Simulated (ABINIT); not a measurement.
Related calculations, starting from SnS2 (Berndtite-2T).

The database entry behind the starting cell differs from later determinations by our own check (c about 0.5 % short), so it need not match the best structure at ambient conditions.

```cif
data_structure
_symmetry_space_group_name_H-M 'P 1'
_symmetry_Int_Tables_number 1
_cell_length_a 3.6390
_cell_length_b 3.6390
_cell_length_c 5.8680
_cell_angle_alpha 90.000
_cell_angle_beta 90.000
_cell_angle_gamma 120.000
_cell_volume 67.30
loop_
_atom_site_label
_atom_site_type_symbol
_atom_site_fract_x
_atom_site_fract_y
_atom_site_fract_z
_atom_site_occupancy
Sn1 Sn 0.00000 0.00000 0.00000 1
S2 S 0.33333 0.66667 0.25000 1
S3 S 0.66667 0.33333 0.75000 1
```

The cell and positions come from the Crystallography Open Database and are kept as given unless a step says otherwise.

G0W0 on PBE (3×3×2 mesh, Godby-Needs plasmon pole), bands and screening cutoff raised together. Program: ABINIT 10.8.3.

| run | 1000 / bands | G0W0 gap (eV) |
| --- | --- | --- |
| 811 bands, screening to 375.5 eV | 1.233 | 2.846 |
| 563 bands, screening to 292.8 eV | 1.776 | 2.840 |
| 256 bands, screening to 169 eV | 3.906 | 2.818 |
| 174 bands, screening to 127.6 eV | 5.747 | 2.800 |
| 116 bands, screening to 93.9 eV | 8.621 | 2.756 |

Q: Fit the values against 1000 / bands by a straight line and predict the withheld run, 386 bands, screening to 225.3 eV (1000 / bands = 2.591). How good is the prediction?

Least squares: the means are x = 4.257 and y = 2.812 eV; Σ(x − x̄)(y − ȳ) = -0.4366 and Σ(x − x̄)² = 36.68, so the slope is -0.0119.

G0W0: 2.863 −0.01190 x eV, with an r.m.s. residual of 0.003 eV. It predicts 2.832 eV; the run gave 2.834 eV, a miss of +0.002 eV, 2 % of the range of the series. The prediction is good.

The intercept estimates the gap at the basis limit on this mesh.

Limits: not at the basis limit; no spin-orbit coupling; coarse k mesh.

Wall times in the study that this comes from, which may hold more runs than are used here (ABINIT, PBE, SnS2, 3 atoms, cutoff 38 Ha), all on 8 MPI ranks of Arm Neoverse V2, shared host:

| run | k-mesh | bands | screening cutoff | frequencies | wall time |
| --- | --- | --- | --- | --- | --- |
| SCF | 6×6×4 | – | – | – | 13 s |
| states at fixed density | 3×3×2 | 819 | – | – | 85 s |
| screening | 3×3×2 | 116 | 3.5 Ha | plasmon pole | 9.1 s |
| G0W0 self-energy | 3×3×2 | 116 | 3.5 Ha | plasmon pole | 3.9 s |
| screening | 3×3×2 | 174 | 4.7 Ha | plasmon pole | 15 s |
| G0W0 self-energy | 3×3×2 | 174 | 4.7 Ha | plasmon pole | 7.7 s |
| screening | 3×3×2 | 256 | 6.2 Ha | plasmon pole | 24 s |
| G0W0 self-energy | 3×3×2 | 256 | 6.2 Ha | plasmon pole | 15 s |
| screening | 3×3×2 | 386 | 8.3 Ha | plasmon pole | 56 s |
| G0W0 self-energy | 3×3×2 | 386 | 8.3 Ha | plasmon pole | 56 s |
| screening | 3×3×2 | 563 | 10.8 Ha | plasmon pole | 2.1 min |
| G0W0 self-energy | 3×3×2 | 563 | 10.8 Ha | plasmon pole | 2.6 min |
| screening | 3×3×2 | 811 | 13.8 Ha | plasmon pole | 5.3 min |
| G0W0 self-energy | 3×3×2 | 811 | 13.8 Ha | plasmon pole | 7.7 min |

Each time is that of one step. Some steps read the files of earlier runs, which need not all be listed here.

[Paths, hosts, dates, memory and timing lines, banners, echoed tables and standing remarks are left out of the program output.]

[Logs are printed without paths, hosts, clocks, repeated set-up lines and the standing remarks that a program may print on its own settings, such as how far it seeks lower states.]

[Runs of the session that timed out or met a known fault of the program may be left out.]

[Hosts, paths, dates, database ids (printed as entryN), source tags and the programs' standing remarks are cut or masked in the printed files.]

[G0W0 gaps are taken among the corrected bands and points alone; a level outside them can change the order at an edge.]

[Where the unnamed code stands beside ABINIT at settings called matched, ABINIT's density can come from a denser mesh and the files from another edition; pairs whose starting gaps differed by over 0.03 eV were left out, so agreement reads better than it is.]
